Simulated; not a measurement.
**Screening in ZnHOF (Pnma)**

How strongly does ZnHOF (Pnma) screen? Routes: perturbation theory, a sum over states and the RPA step of G0W0.

Main program and level: unnamed code; linear response on PBE, plane waves, PAW.

## Step 1: Set-up

It takes space group Pnma (No. 62, orthorhombic). Conventional cell: a = 10.228 Å, b = 3.112 Å, c = 4.716 Å, α = 90.00°, β = 90.00°, γ = 90.00°. Nearest to Zn lie 3 O at 2.03 to 2.09 Å and 3 F at 2.10 to 2.14 Å. Nearest to H lie 1 O at 0.98 Å. Nearest to O lie 1 H at 0.98 Å and 3 Zn at 2.03 to 2.09 Å. F has 1 H at 1.77 Å and 3 Zn at 2.10 to 2.14 Å nearest. Farther neighbours and most contacts between anions are not listed.

Geometry: measured cell, ions relaxed with PBE. The runs that relaxed it are not among those shown.

## Step 2: Response to a homogeneous field

ε∞ sets how strongly the crystal screens. Perturbation theory gives it with local fields and without a sum over empty bands.

This step: dielectric response by perturbation theory, PBE, plane waves, PAW; PAW set soft_1.

input.yaml reads:

```yaml
crystal:
  lattice:
    - [10.228, 0.0, 0.0]
    - [0.0, 3.1125, 0.0]
    - [0.0, 0.0, 4.7165]
  atoms:
    - { symbol: Zn, position: [0.1282184739, 0.75, 0.524912331] }
    - { symbol: Zn, position: [0.3717815261, 0.25, 0.024912331] }
    - { symbol: Zn, position: [0.6282184739, 0.75, 0.975087669] }
    - { symbol: Zn, position: [0.8717815261, 0.25, 0.475087669] }
    - { symbol: H, position: [0.9141167078, 0.75, 0.9037693427] }
    - { symbol: H, position: [0.5858832922, 0.25, 0.4037693427] }
    - { symbol: H, position: [0.4141167078, 0.75, 0.5962306573] }
    - { symbol: H, position: [0.0858832922, 0.25, 0.0962306573] }
    - { symbol: O, position: [0.4418459365, 0.75, 0.795157278] }
    - { symbol: O, position: [0.0581540635, 0.25, 0.295157278] }
    - { symbol: O, position: [0.9418459365, 0.75, 0.704842722] }
    - { symbol: O, position: [0.5581540635, 0.25, 0.204842722] }
    - { symbol: F, position: [0.1935687898, 0.25, 0.8019459431] }
    - { symbol: F, position: [0.3064312102, 0.75, 0.3019459431] }
    - { symbol: F, position: [0.6935687898, 0.25, 0.6980540569] }
    - { symbol: F, position: [0.8064312102, 0.75, 0.1980540569] }
kpoints:
  mp_grid: { grid: [2, 6, 4] }
hamiltonian:
  xc: pbe
  pseudopotentials: { kind: paw, paw: { folder: soft_1 } }
scf:
  occupations: { method: fixed }
dielectric: {}
```

The run is started by

```
dft run input.yaml --threads 2 --pin off --max-ram 92160MiB --backend cuda --events-out ev --progress --plain --runs-dir out --devices 1 --max-vram 13GiB
```

Numbers of over 12 decimals in the logs are rounded to 6 here.

What it wrote:

```text
GPUs: using 1 of 1 available (devices: 1).
Engine: dft, x86_64-unknown-linux-gnu
Pseudopotentials: kind: paw
Pseudopotential: Zn, paw, valence charge 12, recommended cutoff 420 eV (normal), soft_1/Zn.paw
Pseudopotential: H, paw, valence charge 1, recommended cutoff 420 eV (normal), soft_1/H.paw
Pseudopotential: O, paw, valence charge 6, recommended cutoff 420 eV (normal), soft_1/O.paw
Pseudopotential: F, paw, valence charge 7, recommended cutoff 420 eV (normal), soft_1/F.paw
Functional definition: PBE
  parameter kappa = 0.804
  parameter beta = 0.066725
  exchange = pbe_x(kappa = kappa, mu = beta*pi^2/3)
  correlation = pbe_c(beta = beta)
device memory: the entry about to start is reckoned to put 3.2 GiB on a device that reports 45.9 GiB free (of which the cap on the GPU budget leaves the run 13.0 GiB)
GPU FFT provider: cuFFT
GPU libraries: cuBLAS 13.8.2, cuFFT 12.4.0, cuSOLVER 12.3.4
Crystal: 16 atoms, lattice volume = 150.148 Å³
Basis set: ecut = 420 eV, 2935 PW (Γ), exchange–correlation on 144×48×64 points (8 copies of the dense FFT grid, shifted against one another)
Bands: 68, of which v1, the nominal top of the filled ones, is band 52 counted from 1 (51 counted from 0)
Symmetry: 8 space group operations
k-points: 28 of 48 (irreducible under 1 space group operation, time reversal used)
Non-local potential: Zn, projectors of the file, l = 0: 2, l = 1: 2, l = 2: 3, l = 3: 1
Non-local potential: H, projectors of the file, l = 0: 2, l = 1: 1
Non-local potential: O, projectors of the file, l = 0: 2, l = 1: 2, l = 2: 1
Non-local potential: F, projectors of the file, l = 0: 2, l = 1: 2, l = 2: 1
PAW form: soft (Blöchl's): semilocal exchange-correlation on the pseudo side does not see the compensation charge
PAW one-centre angular grid: Zn, 590 points (default); XC on 64 Gauss nodes
PAW one-centre angular grid: H, 110 points (default); XC on 64 Gauss nodes
PAW one-centre angular grid: O, 110 points (default); XC on 64 Gauss nodes
PAW one-centre angular grid: F, 110 points (default); XC on 64 Gauss nodes
Initial density: superposition of atomic densities (chi_scale 0.1, normalization cell, long waves kept (reshape's long-wave potential 0.28 eV rms))
Initial wavefunctions: pseudopotential atomic-orbital guess
GPU buffer pool allocated for 55296 grid points (all kernels)
GPU transforms: local potential and band sums: pruned to the plane-wave sphere, on 72×24×32
Functional: x = pbe(κ = 0.804, μ = 0.219515), c = pbe(β = 0.066725)
SCF iter   1: F=—  HF=-18867.552622 eV  |F-HF|=—  |Δ(HF+E_count)|=         —  Δρ=2.35e-1  dr2=6.96e1  ethr=3.10e-3  ⟨swp⟩=4.4  Hψ=7413  notcnv=0  defer=376
preconditioner: auto → Resta (q_TF=auto, 2.566 Å⁻¹)  ε∞=4.0  [insulator: Δε(μ)=1.175 eV  Ē_g=17.698 eV  n_scr=44 (ndim 8)  ℏωp=30.9 eV  f_vac=0.015  ε∞_Penn≈4.0]
SCF iter   2: F=—  HF=-18850.068324 eV  |F-HF|=—  |Δ(HF+E_count)|=    1.75e1  Δρ=8.60e-2  dr2=6.53e0  ethr=3.10e-3  ⟨swp⟩=4.0  Hψ=4844  notcnv=0  defer=383
SCF iter   3: F=—  HF=-18847.923662 eV  |F-HF|=—  |Δ(HF+E_count)|=    2.14e0  Δρ=3.23e-2  dr2=1.95e0  ethr=3.10e-3  ⟨swp⟩=2.0  Hψ=3774  notcnv=0  defer=342
SCF iter   4: F=—  HF=-18847.355956 eV  |F-HF|=—  |Δ(HF+E_count)|=   5.68e-1  Δρ=9.11e-3  dr2=2.06e-1  ethr=1.87e-3  ⟨swp⟩=2.2  Hψ=3339  notcnv=0  defer=370
SCF iter   5: F=—  HF=-18847.380522 eV  |F-HF|=—  |Δ(HF+E_count)|=   2.46e-2  Δρ=8.24e-3  dr2=5.98e-2  ethr=1.98e-4  ⟨swp⟩=3.0  Hψ=3518  notcnv=0  defer=386
SCF iter   6: F=—  HF=-18847.369577 eV  |F-HF|=—  |Δ(HF+E_count)|=   1.09e-2  Δρ=1.38e-3  dr2=2.52e-3  ethr=5.75e-5  ⟨swp⟩=2.0  Hψ=2976  notcnv=0  defer=386
SCF iter   7: F=—  HF=-18847.370235 eV  |F-HF|=—  |Δ(HF+E_count)|=   6.58e-4  Δρ=8.78e-4  dr2=6.92e-4  ethr=2.43e-6  ⟨swp⟩=2.9  Hψ=2977  notcnv=0  defer=386
SCF iter   8: F=—  HF=-18847.370407 eV  |F-HF|=—  |Δ(HF+E_count)|=   1.72e-4  Δρ=6.24e-4  dr2=3.15e-4  ethr=6.66e-7  ⟨swp⟩=2.6  Hψ=3140  notcnv=0  defer=386
SCF iter   9: F=—  HF=-18847.370539 eV  |F-HF|=—  |Δ(HF+E_count)|=   1.33e-4  Δρ=1.52e-4  dr2=1.95e-5  ethr=3.03e-7  ⟨swp⟩=2.0  Hψ=2715  notcnv=0  defer=356
SCF iter  10: F=—  HF=-18847.370363 eV  |F-HF|=—  |Δ(HF+E_count)|=   1.76e-4  Δρ=1.56e-5  dr2=2.90e-7  ethr=1.88e-8  ⟨swp⟩=2.0  Hψ=2771  notcnv=0  defer=336
SCF iter  11: F=—  HF=-18847.370910 eV  |F-HF|=—  |Δ(HF+E_count)|=   5.47e-4  Δρ=3.12e-6  dr2=1.51e-8  ethr=2.79e-10  ⟨swp⟩=2.0  Hψ=3358  notcnv=0  defer=336
SCF iter  12: F=—  HF=-18847.370911 eV  |F-HF|=—  |Δ(HF+E_count)|=   3.18e-8  Δρ=6.48e-7  dr2=5.06e-10  ethr=1.45e-11  ⟨swp⟩=2.0  Hψ=2905  notcnv=0  defer=336
SCF iter  13: F=-18847.370911 eV  HF=-18847.370911 eV  |F-HF|=1.82e-11  |Δ(HF+E_count)|=  7.57e-10  Δρ=1.25e-7  dr2=2.08e-11  ethr=1.00e-12  ⟨swp⟩=11.4  Hψ=9650  notcnv=0
SCF 1 converged in 13 iterations: F = -18847.370911 eV  dr2 = 2.08e-11
  greatest PAW one-centre occupation: 0.995 electrons in one spin orbital (limit 2), on the Zn atom at site 0 (counted from 0), in its partial waves of l = 2
the response reads at least the filled bands of the reference SCF and the lowest empty band at each k-point, and that SCF's band table does not vouch for those bands. The notice of the band table in this run's record says why
device memory: the entry about to start is reckoned to put 0.1 GiB (of the 0.2 GiB reckoned in all, the device holds 0.1 GiB already) on a device that reports 45.3 GiB free (of which the cap on the GPU budget leaves the run 12.9 GiB)
device memory: the entry about to start is reckoned to put 1.9 GiB (of the 2.0 GiB reckoned in all, the device holds 0.1 GiB already) on a device that reports 45.3 GiB free (of which the cap on the GPU budget leaves the run 12.9 GiB)
DFPT response loops at Γ: preconditioner auto → Resta (q_TF=auto, 2.566 Å⁻¹)  ε∞=4.7 (no band partly filled); β = 1.00, the filter's whole step (`scf.mixing.beta` (0.50) is not read by the response loops at its default; to damp them type it under 1.00, their step now; it binds the ground state too); Broyden in place of MSR1
── the response to a field inside a basis, on 4×10×6 k-points: an SCF that follows is theirs, and a resumed run solves both again ──
device memory: the entry about to start is reckoned to put 0.5 GiB on a device that reports 56.8 GiB free (of which the cap on the GPU budget leaves the run 12.9 GiB)
GPU FFT provider: cuFFT
GPU libraries: cuBLAS 13.8.2, cuFFT 12.4.0, cuSOLVER 12.3.4
Bands: 53, of which v1, the nominal top of the filled ones, is band 52 counted from 1 (51 counted from 0)
k-points: 30 of 240
Initial density: handed on by an earlier stage of this run
Initial wavefunctions: pseudopotential atomic-orbital guess (no wavefunctions were taken with the density)
GPU buffer pool allocated for 55296 grid points (all kernels)
GPU transforms: band sums: pruned to the plane-wave sphere, on 72×24×32
Eigensolver: Dense (30 Hₖ)
SCF iter   1: F=—  HF=-18847.177795 eV  |F-HF|=—  |Δ(HF+E_count)|=         —  Δρ=6.66e-4  dr2=1.49e-4  ethr=1.00e-1
preconditioner: auto → Resta (q_TF=auto, 2.566 Å⁻¹)  ε∞=8.1  [insulator: Δε(μ)=3.048 eV  Ē_g=11.565 eV  n_scr=44 (ndim 8)  ℏωp=30.9 eV  f_vac=0.077  ε∞_Penn≈8.1]
SCF iter   2: F=—  HF=-18847.177932 eV  |F-HF|=—  |Δ(HF+E_count)|=   1.37e-4  Δρ=3.52e-4  dr2=4.21e-5  ethr=1.44e-7
SCF iter   3: F=—  HF=-18847.177992 eV  |F-HF|=—  |Δ(HF+E_count)|=   5.94e-5  Δρ=9.17e-5  dr2=4.35e-6  ethr=4.04e-8
SCF iter   4: F=—  HF=-18847.177993 eV  |F-HF|=—  |Δ(HF+E_count)|=   1.45e-6  Δρ=1.75e-5  dr2=2.94e-7  ethr=4.18e-9
SCF iter   5: F=—  HF=-18847.177994 eV  |F-HF|=—  |Δ(HF+E_count)|=   2.35e-7  Δρ=1.01e-5  dr2=1.07e-7  ethr=2.83e-10
SCF iter   6: F=-18847.177994 eV  HF=-18847.177994 eV  |F-HF|=4.50e-9  |Δ(HF+E_count)|=   3.62e-8  Δρ=2.08e-6  dr2=4.11e-9  ethr=1.03e-10
SCF 1 converged in 6 iterations: F = -18847.177994 eV  dr2 = 4.11e-9
  greatest PAW one-centre occupation: 0.995 electrons in one spin orbital (limit 2), on the Zn atom at site 1 (counted from 0), in its partial waves of l = 2
device memory: the entry about to start is reckoned to put 0.1 GiB (of the 0.3 GiB reckoned in all, the device holds 0.2 GiB already) on a device that reports 55.7 GiB free (of which the cap on the GPU budget leaves the run 12.8 GiB)
device memory: the entry about to start is reckoned to put 2.5 GiB on a device that reports 52.6 GiB free (of which the cap on the GPU budget leaves the run 12.7 GiB)
DFPT response loops at Γ: preconditioner auto → Resta (q_TF=auto, 2.566 Å⁻¹)  ε∞=4.4 (no band partly filled); β = 1.00, the filter's whole step (`scf.mixing.beta` (0.50) is not read by the response loops at its default; to damp them type it under 1.00, their step now; it binds the ground state too); Broyden in place of MSR1
SCF converged after 13 iterations
Free energy (F): -18847.370911 eV
Harris-Foulkes:  -18847.370911 eV  (|F-HF|=1.82e-11)
Internal energy: -18847.370911 eV  (E = F + TS)
E sigma→0 (E₀):  -18847.370911 eV
Fermi energy:    4.679852 eV
--- Per-component energies (eV) ---
  E_band       = -160.202917
  E_kinetic    = 2105.954278
  E_local      = -12072.801537  (includes V_loc(G=0)·N_el)
  E_nonlocal   = 3877.954596
  E_hartree    = 4555.965807
  E_xc         = -937.588960
  E_vxc        = -1002.676779  (∫ρ·V_xc dr)
  E_paw        = -9085.304000  (= ΣΔE_a)
  E_vpaw       = -2180.566278  (= ΣTr[D̂ρ^β])
  E_aug_tail   = 0.001057  (compensation charges beyond the density's cutoff)
  E_ewald      = -7291.552151
  E_smearing   = -0.000000  (= −TS)
  E_closure    = 0.000000  (closes the sum)
  Σ components = -18847.370911   (vs F -18847.370911, Δ=0.00e0)
--- Band table (eV; the first three rows and the last of 28) ---
  k-point 0: bands = [... 48 lower, 4.1814, 4.3477, 4.6095, 4.6799, 7.4074, 9.7256, 10.1330, 12.1423, ... 12 higher]
  k-point 1: bands = [... 48 lower, 4.1682, 4.3130, 4.5412, 4.5997, 8.2390, 10.0474, 10.4839, 11.6067, ... 12 higher]
  k-point 2: bands = [... 48 lower, 4.2374, 4.2374, 4.4888, 4.4888, 9.8488, 9.8488, 10.9652, 10.9652, ... 12 higher]
  k-point 27: bands = [... 48 lower, 3.9708, 3.9708, 3.9708, 3.9708, 11.9610, 11.9610, 11.9610, 11.9610, ... 12 higher]
--- Dielectric response (ions clamped): 3 representative field directions + reference, inside a basis on a mesh of 240 k-points (Σ response iterations 18) ---
  ε∞ (high-frequency dielectric tensor):
        2.982309     0.000000     0.000000
        0.000000     2.960762     0.000000
        0.000000     0.000000     2.809719
  Born effective charges Z* (e; rows j = field, columns β = displacement):
    site 0:
         2.32817   -0.00000   -0.02709
         0.00000    2.36526    0.00000
        -0.05325    0.00000    2.01493
    site 1:
         2.32817    0.00000    0.02709
         0.00000    2.36526    0.00000
         0.05325    0.00000    2.01493
    site 2:
         2.32817   -0.00000    0.02709
         0.00000    2.36526   -0.00000
         0.05325    0.00000    2.01493
    site 3:
         2.32817    0.00000   -0.02709
         0.00000    2.36526   -0.00000
        -0.05325    0.00000    2.01493
    site 4:
         0.43539    0.00000   -0.22788
         0.00000    0.28796   -0.00000
        -0.24759    0.00000    0.80173
    site 5:
         0.43539    0.00000    0.22788
         0.00000    0.28796   -0.00000
         0.24759    0.00000    0.80173
    site 6:
         0.43539    0.00000    0.22788
         0.00000    0.28796   -0.00000
         0.24759    0.00000    0.80173
    site 7:
         0.43539    0.00000   -0.22788
         0.00000    0.28796   -0.00000
        -0.24759    0.00000    0.80173
    site 8:
        -1.37866    0.00000   -0.13654
         0.00000   -1.50636   -0.00000
        -0.10713    0.00000   -1.42822
    site 9:
        -1.37866    0.00000    0.13654
        -0.00000   -1.50636   -0.00000
         0.10713    0.00000   -1.42822
    site 10:
        -1.37866    0.00000    0.13654
         0.00000   -1.50636   -0.00000
         0.10713    0.00000   -1.42822
    site 11:
        -1.37866    0.00000   -0.13654
         0.00000   -1.50636   -0.00000
        -0.10713    0.00000   -1.42822
    site 12:
        -1.38489    0.00000   -0.31930
         0.00000   -1.14686   -0.00000
        -0.18923    0.00000   -1.38845
    site 13:
        -1.38489   -0.00000    0.31930
        -0.00000   -1.14686   -0.00000
         0.18923    0.00000   -1.38845
    site 14:
        -1.38489    0.00000    0.31930
         0.00000   -1.14686   -0.00000
         0.18923    0.00000   -1.38845
    site 15:
        -1.38489   -0.00000   -0.31930
         0.00000   -1.14686   -0.00000
        -0.18923    0.00000   -1.38845
  Z* charge neutrality: 1.097e-2 e pre-enforcement
  solved inside a basis spanned on kpoints, on 4×10×6 k-points, its susceptibility summed on 4×12×8: ε∞ is read to err by 8.0e-3, Z* by 1.5e-2 e (field_mesh: kpoints solves on kpoints); Z* is corrected for what the basis lacks
```

The job ended after 29 s (1 × NVIDIA H100 80GB HBM3 (shared by 6 runs) with 2 threads of AMD EPYC 7R13 (Zen 3), shared host; peak memory 2.4 GiB).

Numbers from this step:

```
stated error of ε∞ : 0.008
```

One over ε∞ averages 0.34, above the quarter of exact exchange in PBE0, which should therefore fall short.

High-frequency dielectric tensor:

```
2.98 0.00 0.00
0.00 2.96 0.00
0.00 0.00 2.81
```

Born effective charge (e), principal values of the symmetric part by kind of site:

| atom | atoms with these values | low | middle | high | mean |
| --- | --- | --- | --- | --- | --- |
| Zn1 | 4 | 2.01 | 2.33 | 2.37 | 2.24 |
| H5 | 4 | 0.29 | 0.32 | 0.92 | 0.51 |
| O9 | 4 | -1.53 | -1.51 | -1.28 | -1.44 |
| F13 | 4 | -1.64 | -1.15 | -1.13 | -1.31 |

In full for F13:

```
-1.38  0.00 -0.32
 0.00 -1.15  0.00
-0.19  0.00 -1.39
```

[end of part 1 of 2]

[Paths, hosts, dates, memory and timing lines, banners, echoed tables and standing remarks are left out of the program output.]

[Logs are printed without paths, hosts, clocks, repeated set-up lines and the standing remarks that a program may print on its own settings, such as how far it seeks lower states.]

[Runs of the session that timed out or met a known fault of the program may be left out.]

[Cells called generated may have been cut or substituted from an entry of the Crystallography Open Database or the Materials Project.]

[Hosts, paths, dates, database ids (printed as entryN), source tags and the programs' standing remarks are cut or masked in the printed files.]
